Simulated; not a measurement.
**A ladder of settings on glassy 69GeO2-31ZnO (mol %) (78 atoms)**

Aim: see how far forces, energy, pressure and gap of glassy 69GeO2-31ZnO (mol %) (78 atoms) move when the settings change, and what each change costs. A setting counts as converged where the r.m.s. difference of forces stays under 1 % of the r.m.s. force.

Program: an electronic-structure code. Level of theory: Kohn-Sham DFT, PBE, PAW (set soft_2), plane waves. Results are calculated unless marked as measured.

**1. Starting point**

The cell holds 78 atoms: 20 Ge, 9 Zn and 49 O. Its edges and angles: a = 10.468 Å, b = 10.468 Å, c = 10.468 Å, α = 90.0°, β = 90.0°, γ = 90.0°. 78 atoms (20 Ge, 9 Zn, 49 O) placed at random at 3.98 g/cm³, melted at 4000 K for 10 ps at fixed volume with the Morse and Coulomb pair potential with partial charges (Pedone, Malavasi, Menziani, Cormack and Segre, J. Phys. Chem. B 110, 11780 (2006)). Quenched from 4000 K to 300 K at 20 K/ps and fixed volume, held 10 ps at zero pressure.

Limits known from the start: The quench rate of 20 K/ps far exceeds what a furnace or splat quench reaches, so expect more defects and frozen-in strain than in a real sample. The network of bonds at the start is that of the classical potential that made the cell, and needn't be the one that DFT or experiment would give. Only the Γ point is sampled in the main run, in a cell whose shortest periodic width is 10 Å.

**2. Plane-wave single point**

This run is the reference for what follows, at a cutoff of 420 eV.

The input, input.yaml:

```yaml
crystal:
  lattice:
    - [10.46827, 0.0, 0.0]
    - [0.0, 10.46827, 0.0]
    - [0.0, 0.0, 10.46827]
  atoms:
    - { symbol: Ge, position: [0.43747, 0.06195, 0.31239] }
    - { symbol: Ge, position: [0.78025, 0.37304, 0.64663] }
    - { symbol: Ge, position: [0.51455, 0.34224, 0.83452] }
    - { symbol: Ge, position: [0.61642, 0.02272, 0.53251] }
    - { symbol: Ge, position: [0.17979, 0.0398, 0.51008] }
    - { symbol: Ge, position: [0.10667, 0.957, 0.20307] }
    - { symbol: Ge, position: [0.69597, 0.95819, 0.16484] }
    - { symbol: Ge, position: [0.23192, 0.36406, 0.89517] }
    - { symbol: Ge, position: [0.01252, 0.70082, 0.32003] }
    - { symbol: Ge, position: [0.13588, 0.35975, 0.58066] }
    - { symbol: Ge, position: [0.37894, 0.35341, 0.19259] }
    - { symbol: Ge, position: [0.74278, 0.27436, 0.06455] }
    - { symbol: Ge, position: [0.73837, 0.67362, 0.70445] }
    - { symbol: Ge, position: [0.28689, 0.55763, 0.3889] }
    - { symbol: Ge, position: [0.62318, 0.7204, 0.99285] }
    - { symbol: Ge, position: [0.40032, 0.06256, 0.76578] }
    - { symbol: Ge, position: [0.01268, 0.15743, 0.96736] }
    - { symbol: Ge, position: [0.35029, 0.8743, 0.02735] }
    - { symbol: Ge, position: [0.12381, 0.66291, 0.89613] }
    - { symbol: Ge, position: [0.57176, 0.72592, 0.43834] }
    - { symbol: Zn, position: [0.66593, 0.51867, 0.21978] }
    - { symbol: Zn, position: [0.62575, 0.30532, 0.37309] }
    - { symbol: Zn, position: [0.29493, 0.55477, 0.68419] }
    - { symbol: Zn, position: [0.88666, 0.40856, 0.34957] }
    - { symbol: Zn, position: [0.90386, 0.94562, 0.43687] }
    - { symbol: Zn, position: [0.91662, 0.08174, 0.6828] }
    - { symbol: Zn, position: [0.01941, 0.78314, 0.62699] }
    - { symbol: Zn, position: [0.88958, 0.87044, 0.88016] }
    - { symbol: Zn, position: [0.88013, 0.60109, 0.0705] }
    - { symbol: O, position: [0.15977, 0.66523, 0.36963] }
    - { symbol: O, position: [0.92821, 0.57998, 0.24765] }
    - { symbol: O, position: [0.16062, 0.20712, 0.5233] }
    - { symbol: O, position: [0.62564, 0.32174, 0.962] }
    - { symbol: O, position: [0.28134, 0.45838, 0.26255] }
    - { symbol: O, position: [0.25962, 0.46512, 0.51908] }
    - { symbol: O, position: [0.89713, 0.26869, 0.6832] }
    - { symbol: O, position: [0.55638, 0.12799, 0.41264] }
    - { symbol: O, position: [0.77902, 0.04723, 0.55176] }
    - { symbol: O, position: [0.9455, 0.75627, 0.45749] }
    - { symbol: O, position: [0.63471, 0.68707, 0.29744] }
    - { symbol: O, position: [0.42344, 0.63809, 0.42434] }
    - { symbol: O, position: [0.94473, 0.04403, 0.86259] }
    - { symbol: O, position: [0.40873, 0.46743, 0.80868] }
    - { symbol: O, position: [0.34898, 0.3589, 0.02857] }
    - { symbol: O, position: [0.30928, 0.01568, 0.40084] }
    - { symbol: O, position: [0.26777, 0.94007, 0.14695] }
    - { symbol: O, position: [0.37729, 0.19713, 0.24129] }
    - { symbol: O, position: [0.89836, 0.26865, 0.00016] }
    - { symbol: O, position: [0.28765, 0.0295, 0.65036] }
    - { symbol: O, position: [0.0369, 0.06012, 0.10015] }
    - { symbol: O, position: [0.38972, 0.97705, 0.89699] }
    - { symbol: O, position: [0.97081, 0.69807, 0.94096] }
    - { symbol: O, position: [0.70172, 0.58644, 0.04792] }
    - { symbol: O, position: [0.79306, 0.9418, 0.29354] }
    - { symbol: O, position: [0.52362, 0.40494, 0.25172] }
    - { symbol: O, position: [0.65402, 0.68262, 0.56639] }
    - { symbol: O, position: [0.01349, 0.42008, 0.49197] }
    - { symbol: O, position: [0.71719, 0.85103, 0.04098] }
    - { symbol: O, position: [0.85408, 0.79042, 0.72181] }
    - { symbol: O, position: [0.56502, 0.88877, 0.46127] }
    - { symbol: O, position: [0.47639, 0.76681, 0.03497] }
    - { symbol: O, position: [0.04449, 0.96771, 0.59031] }
    - { symbol: O, position: [0.16441, 0.51207, 0.9484] }
    - { symbol: O, position: [0.17005, 0.3835, 0.73842] }
    - { symbol: O, position: [0.79465, 0.52404, 0.70864] }
    - { symbol: O, position: [0.40332, 0.21794, 0.81865] }
    - { symbol: O, position: [0.14356, 0.67067, 0.72907] }
    - { symbol: O, position: [0.538, 0.04223, 0.67244] }
    - { symbol: O, position: [0.08116, 0.00799, 0.35894] }
    - { symbol: O, position: [0.62006, 0.34184, 0.709] }
    - { symbol: O, position: [0.63515, 0.70791, 0.83084] }
    - { symbol: O, position: [0.23162, 0.77382, 0.95736] }
    - { symbol: O, position: [0.76269, 0.34616, 0.2132] }
    - { symbol: O, position: [0.15384, 0.22074, 0.92262] }
    - { symbol: O, position: [0.53173, 0.97694, 0.20314] }
    - { symbol: O, position: [0.03464, 0.8098, 0.20486] }
    - { symbol: O, position: [0.70802, 0.11592, 0.10936] }
    - { symbol: O, position: [0.74489, 0.37982, 0.48488] }
kpoints:
  mp_grid: { grid: [1, 1, 1] }
hamiltonian:
  xc: pbe
scf:
  occupations: { method: fixed }
output:
  forces: true
  stress: true
  populations: true
  dos:
    method: { smearing: { sigma: 0.08 } }
    de: 0.1
    projected: { site_lists: { Ge: [Ge], O: [O], Zn: [Zn] } }
  eigenvalues: true
  write_density: true
  write_potential: true
  volumetric_format: npy
```

Launch:

```console
$ dft run input.yaml --threads 4 --pin off --max-ram 8192MiB --backend cpu --events-out ev --progress --plain --runs-dir out
```

Numbers of over 12 decimals in the logs are rounded to 6 here.

Log:

```text
Engine: dft, aarch64-unknown-linux-gnu
Pseudopotentials: kind: paw
Pseudopotential: Ge, paw, valence charge 14, recommended cutoff 420 eV (normal), Ge.paw
Pseudopotential: Zn, paw, valence charge 12, recommended cutoff 420 eV (normal), Zn.paw
Pseudopotential: O, paw, valence charge 6, recommended cutoff 420 eV (normal), O.paw
[... 5 lines on functional and potentials left out ...]
Crystal: 78 atoms, lattice volume = 1147.162 Å³
Basis set: ecut = 420 eV, 22335 PW (Γ), exchange–correlation on 144×144×144 points (8 copies of the dense FFT grid, shifted against one another)
Bands: 419, of which v1, the nominal top of the filled ones, is band 341 counted from 1 (340 counted from 0)
Symmetry: 1 space group operations
Space group: P1 (ITA 1), of the structure as read, at distance tolerance 1.0e-4 Å
k-points: 1
[... 7 lines on functional and potentials left out ...]
Initial density: superposition of atomic densities (neutral atoms: chi_scale 0, normalization atom), corrected by the library's trained network
Initial wavefunctions: pseudopotential atomic-orbital guess
Functional: x = pbe(κ = 0.804, μ = 0.219515), c = pbe(β = 0.066725)
SCF iter   1: F=—  HF=-143559.828924 eV  |F-HF|=—  |Δ(HF+E_count)|=         —  Δρ=2.77e-3  dr2=8.72e-2  ethr=1.77e-3  ⟨swp⟩=5.0  Hψ=1392  notcnv=0  defer=74
preconditioner: auto → Resta (q_TF=auto, 2.502 Å⁻¹)  ε∞=3.3  [insulator: Δε(μ)=1.482 eV  Ē_g=19.039 eV  n_scr=304 (ndim 8)  ℏωp=28.6 eV  f_vac=0.237  ε∞_Penn≈3.3]
SCF iter   2: F=—  HF=-143559.835152 eV  |F-HF|=—  |Δ(HF+E_count)|=   6.23e-3  Δρ=1.43e-3  dr2=1.82e-2  ethr=1.28e-5  ⟨swp⟩=2.0  Hψ=725  notcnv=0  defer=76
SCF iter   3: F=—  HF=-143559.837125 eV  |F-HF|=—  |Δ(HF+E_count)|=   1.97e-3  Δρ=6.02e-4  dr2=5.57e-3  ethr=2.66e-6  ⟨swp⟩=2.0  Hψ=563  notcnv=0  defer=76
SCF iter   4: F=—  HF=-143559.837672 eV  |F-HF|=—  |Δ(HF+E_count)|=   5.47e-4  Δρ=1.94e-4  dr2=4.96e-4  ethr=8.17e-7  ⟨swp⟩=2.0  Hψ=547  notcnv=0  defer=76
SCF iter   5: F=—  HF=-143559.837778 eV  |F-HF|=—  |Δ(HF+E_count)|=   1.06e-4  Δρ=1.20e-4  dr2=1.62e-4  ethr=7.27e-8  ⟨swp⟩=2.0  Hψ=560  notcnv=0  defer=72
SCF iter   6: F=—  HF=-143559.837803 eV  |F-HF|=—  |Δ(HF+E_count)|=   2.42e-5  Δρ=3.44e-5  dr2=1.36e-5  ethr=2.37e-8  ⟨swp⟩=2.0  Hψ=560  notcnv=0  defer=70
SCF iter   7: F=—  HF=-143559.839245 eV  |F-HF|=—  |Δ(HF+E_count)|=   1.44e-3  Δρ=2.03e-5  dr2=4.18e-6  ethr=2.00e-9  ⟨swp⟩=2.0  Hψ=688  notcnv=0  defer=70
SCF iter   8: F=—  HF=-143559.839246 eV  |F-HF|=—  |Δ(HF+E_count)|=   1.41e-6  Δρ=6.92e-6  dr2=5.62e-7  ethr=6.13e-10  ⟨swp⟩=2.0  Hψ=588  notcnv=0  defer=70
SCF iter   9: F=—  HF=-143559.839247 eV  |F-HF|=—  |Δ(HF+E_count)|=   4.81e-7  Δρ=3.60e-6  dr2=1.39e-7  ethr=8.25e-11  ⟨swp⟩=2.0  Hψ=665  notcnv=0  defer=70
SCF iter  10: F=-143559.839247 eV  HF=-143559.839247 eV  |F-HF|=8.96e-9  |Δ(HF+E_count)|=   3.47e-8  Δρ=1.34e-6  dr2=2.05e-8  ethr=1.47e-11  ⟨swp⟩=16.0  Hψ=3148  notcnv=0
SCF 1 converged in 10 iterations: F = -143559.839247 eV  dr2 = 2.05e-8
  greatest PAW one-centre occupation: 0.999 electrons in one spin orbital (limit 2), on the Ge atom at site 4 (counted from 0), in its partial waves of l = 2
SCF converged after 10 iterations
Free energy (F): -143559.839247 eV
Harris-Foulkes:  -143559.839247 eV  (|F-HF|=8.96e-9)
Internal energy: -143559.839247 eV  (E = F + TS)
E sigma→0 (E₀):  -143559.839247 eV
Fermi energy:    4.403716 eV
--- Per-component energies (eV) ---
  E_band       = -5162.179811
  E_kinetic    = 12033.484205
  E_local      = -102185.819825  (includes V_loc(G=0)·N_el)
  E_nonlocal   = 16483.161596
  E_hartree    = 43367.059500
  E_xc         = -6311.542711
  E_vxc        = -6314.789789  (∫ρ·V_xc dr)
  E_paw        = -64805.654424  (= ΣΔE_a)
  E_vpaw       = -11912.450417  (= ΣTr[D̂ρ^β])
  E_aug_tail   = 0.126168  (compensation charges beyond the density's cutoff)
  E_ewald      = -42140.653754
  E_smearing   = -0.000000  (= −TS)
  E_closure    = 0.000000  (closes the sum)
  Σ components = -143559.839247   (vs F -143559.839247, Δ=0.00e0)
--- Forces (eV/Å), atoms counted from 1 ---
  atom   1  Ge    -0.12094883    -0.44572278    -0.55726708
  atom   2  Ge    -1.47583792    -1.12305803     0.62016460
  atom   3  Ge     1.41207895    -0.05070052    -0.15886499
  atom   4  Ge     1.46201335     1.00524681     0.82844257
  atom   5  Ge     1.43562435     1.32286427     0.60119939
  atom   6  Ge     1.32746833     0.15335152     0.46242214
  atom   7  Ge     0.17875779     1.92794155     2.36725598
  atom   8  Ge     1.83248118     1.52160201     1.17334453
  atom   9  Ge    -1.09254712    -0.76622543     1.19394434
  atom  10  Ge    -1.72535626    -1.81192801    -2.07673987
  atom  11  Ge     0.82118255    -1.45184217    -2.02905021
  atom  12  Ge     0.36542562    -3.03043324    -0.23358049
  atom  13  Ge    -0.66601821     0.60515279     0.34807106
  atom  14  Ge    -0.82978378     2.13883013    -1.10739713
[...]
atom  77  O      0.28912103     0.75357140    -0.91293224
  atom  78  O     -0.09918436     0.27052036    -2.26236566
  max |Σ_I F_I| component: 4.37e-5 eV/Å
--- Stress (GPa, compression-positive) ---
        5.863955       0.279112      -0.467206
        0.279113       7.291148      -0.241611
       -0.467206      -0.241611       7.627264
  P = ⅓ Tr σ = 6.9275 GPa (69.275 kbar)
--- Band table (eV) ---
  k-point 0: bands = ["-20.5870", "-20.4960", "-20.4835", "-20.4757", [... 403 levels ...], "13.4615", "13.4835", "13.5594", "13.6142", "13.6742", "13.7718", "13.7905", "13.8331", "13.8950", "13.9411", "13.9644", "14.0470"]
--- Löwdin populations: 78 sites ---
  site symbol       q [e]
     0     Ge     12.3924
     1     Ge     12.4122
     2     Ge     12.3943
[...]
77      O      7.0161
  spilling = 0.005901 (of n_electrons = 682.000000)
```

Wall time 21 s (4 threads of Arm Neoverse V2, shared host); peak memory 1.6 GiB; 79 s of CPU time.

Numbers from this run:

```
free energy                                      : -143559.8392 eV
free energy per atom                             : -1840.5108 eV/atom
SCF cycles                                       : 10
pressure                                         : 6.927 GPa
r.m.s. force component                           : 1.139 eV/Å
longest force                                    : 3.986 eV/Å
Fermi energy                                     : 4.404 eV
gap (highest filled to lowest empty level) : 1.406 eV
spilling of the projection                       : 0.005901
```

The r.m.s. force component of 1.1 eV/Å and the pressure of 6.9 GPa set the scale for the differences below.

**3. Cutoff 200 eV**

A lower cutoff means fewer plane waves; the question is what that does to the forces. It goes from 420 to 200 eV.

Changes to input.yaml since step 2:

```diff
@@ -22,4 +22,3 @@
   eigenvalues: true
-  write_density: true
-  write_potential: true
-  volumetric_format: npy
+basis:
+  ecutwfc: "200 eV"
```

Log:

```text
Warning: basis.ecutwfc = 200 eV is below the records' recommended 420 eV, and the density's cutoff is lower with it unless basis.ecutrho_ratio is high enough to keep the records' density cutoff: compare with a run at a higher cutoff
[...]
Crystal: 78 atoms, lattice volume = 1147.162 Å³
Basis set: ecut = 200 eV, 7249 PW (Γ), exchange–correlation on 100×100×100 points (8 copies of the dense FFT grid, shifted against one another)
Bands: 419, of which v1, the nominal top of the filled ones, is band 341 counted from 1 (340 counted from 0)
Symmetry: 1 space group operations
[...]
k-points: 1
[...]
SCF iter   1: F=—  HF=-143048.946039 eV  |F-HF|=—  |Δ(HF+E_count)|=         —  Δρ=1.42e-1  dr2=9.49e1  ethr=1.77e-3  ⟨swp⟩=5.0  Hψ=1331  notcnv=0  defer=75
[...]
SCF iter  12: F=-142966.426208 eV  HF=-142966.426208 eV  |F-HF|=7.07e-9  |Δ(HF+E_count)|=   1.39e-8  Δρ=1.58e-6  dr2=1.66e-8  ethr=1.47e-11  ⟨swp⟩=10.0  Hψ=1957  notcnv=0
SCF 1 converged in 12 iterations: F = -142966.426208 eV  dr2 = 1.66e-8
[...]
SCF converged after 12 iterations
Free energy (F): -142966.426208 eV
[...]
Internal energy: -142966.426208 eV  (E = F + TS)
E sigma→0 (E₀):  -142966.426208 eV
Fermi energy:    4.398578 eV
[...]
--- Forces (eV/Å), atoms counted from 1 ---
  atom   1  Ge     0.03044513     0.13614464    -0.29514776
  atom   2  Ge    -1.11761529    -1.01105750     0.34190149
  atom   3  Ge     1.38128599    -0.19794652    -0.61549736
  atom   4  Ge     1.02136623     0.58540121     0.91268740
  atom   5  Ge     1.62454612     1.84039099     0.88726246
  atom   6  Ge     0.85077596     0.21247710     0.17724329
  atom   7  Ge     0.35545233     1.75945011     2.46829308
  atom   8  Ge     1.28721076     1.31828005     0.63765325
  atom   9  Ge    -0.78503116    -0.79569087     1.21156168
  atom  10  Ge    -1.52436036    -1.69021175    -1.93109055
  atom  11  Ge     0.87988066    -1.30896578    -1.31688290
  atom  12  Ge     0.33010999    -3.09227353    -0.30483816
  atom  13  Ge    -0.66330542     0.33017933     0.11922571
  atom  14  Ge    -1.00631498     1.61771290    -0.99476222
[...]
atom  77  O     -0.15149593     0.47459964    -0.73618233
  atom  78  O     -0.44745774     0.54400585    -1.15915863
  max |Σ_I F_I| component: 6.32e-4 eV/Å
--- Stress (GPa, compression-positive) ---
        8.848994       0.602996       0.637890
        0.602996       9.677091      -0.156015
        0.637890      -0.156015      11.595591
  P = ⅓ Tr σ = 10.0406 GPa (100.406 kbar)
--- Band table (eV) ---
[...]
--- Löwdin populations: 78 sites ---
  site symbol       q [e]
     0     Ge     12.3355
     1     Ge     12.3555
     2     Ge     12.3374
[...]
77      O      7.0472
  spilling = 0.006262 (of n_electrons = 682.000000)
```

Run time: 11 s. Hardware: 4 threads; peak memory 0.78 GiB; 39 s of CPU time.

The program notes that the cutoff lies under the one recommended for these potentials.

Forces differ from the reference by 415 meV/Å r.m.s., 36 % of their size, far over a tolerance of 1 %; the energy by +7608 meV/atom, the pressure by +3.1 GPa and the gap by -0.55 eV. The setting is coarser than the default on purpose.

**4. Cutoff 600 eV**

A higher cutoff tests whether the basis of the reference is converged. It goes from 420 to 600 eV.

Changes to input.yaml since step 3:

```diff
@@ -18,3 +18,3 @@
   dos:
-    method: { smearing: { sigma: 0.08 } }
+    method: { smearing: { sigma: 0.1 } }
     de: 0.1
@@ -23,2 +23,2 @@
 basis:
-  ecutwfc: "200 eV"
+  ecutwfc: "600 eV"
```

Log:

```text
[...]
Crystal: 78 atoms, lattice volume = 1147.162 Å³
Basis set: ecut = 600 eV, 38401 PW (Γ), exchange–correlation on 180×180×180 points (8 copies of the dense FFT grid, shifted against one another)
Bands: 419, of which v1, the nominal top of the filled ones, is band 341 counted from 1 (340 counted from 0)
Symmetry: 1 space group operations
[...]
k-points: 1
[...]
SCF iter   1: F=—  HF=-143560.253043 eV  |F-HF|=—  |Δ(HF+E_count)|=         —  Δρ=2.94e-3  dr2=8.98e-2  ethr=1.77e-3  ⟨swp⟩=5.0  Hψ=1410  notcnv=0  defer=74
[...]
SCF iter   9: F=—  HF=-143560.257000 eV  |F-HF|=—  |Δ(HF+E_count)|=   8.03e-7  Δρ=5.40e-6  dr2=2.94e-7  ethr=9.65e-11  ⟨swp⟩=2.0  Hψ=690  notcnv=0  defer=70
SCF iter  10: F=-143560.257000 eV  HF=-143560.257000 eV  |F-HF|=6.11e-9  |Δ(HF+E_count)|=   8.79e-9  Δρ=1.31e-6  dr2=1.97e-8  ethr=1.47e-11  ⟨swp⟩=11.0  Hψ=2338  notcnv=0
SCF 1 converged in 10 iterations: F = -143560.257000 eV  dr2 = 1.97e-8
[...]
SCF converged after 10 iterations
Free energy (F): -143560.257000 eV
[...]
Internal energy: -143560.257000 eV  (E = F + TS)
E sigma→0 (E₀):  -143560.257000 eV
Fermi energy:    4.403117 eV
[...]
Σ components = -143560.257000   (vs F -143560.257000, Δ=0.00e0)
--- Forces (eV/Å), atoms counted from 1 ---
  atom   1  Ge    -0.12267323    -0.44353271    -0.55741460
  atom   2  Ge    -1.47416940    -1.12151214     0.61891479
  atom   3  Ge     1.41199425    -0.05076070    -0.16152368
  atom   4  Ge     1.46106445     1.00361830     0.82935908
[...]
atom  78  O     -0.09611322     0.27112089    -2.25974340
  max |Σ_I F_I| component: 5.33e-5 eV/Å
--- Stress (GPa, compression-positive) ---
        5.835976       0.280310      -0.466561
        0.280310       7.259533      -0.241413
       -0.466561      -0.241413       7.598557
  P = ⅓ Tr σ = 6.8980 GPa (68.980 kbar)
--- Band table (eV) ---
[...]
--- Löwdin populations: 78 sites ---
  site symbol       q [e]
     0     Ge     12.3931
     1     Ge     12.4129
     2     Ge     12.3949
[...]
77      O      7.0154
  spilling = 0.005931 (of n_electrons = 682.000000)
```

The job ended after 33 s (4 threads; peak memory 2.6 GiB; 2.2 min of CPU time).

Forces differ from the reference by 1.9 meV/Å r.m.s., 0.16 % of their size, well within a tolerance of 1 %; the energy by -5.4 meV/atom and the pressure by -0.029 GPa. It took 33 s and 10 cycles; the reference's time can't be set against it, since the two runs asked for unlike analyses.

(Continued in part 2 of 3.)

[Logs are printed without paths, hosts, clocks, repeated set-up lines and the standing remarks that a program may print on its own settings, such as how far it seeks lower states.]

[Hosts, paths, dates, database ids (printed as entryN), source tags and the programs' standing remarks are cut or masked in the printed files.]
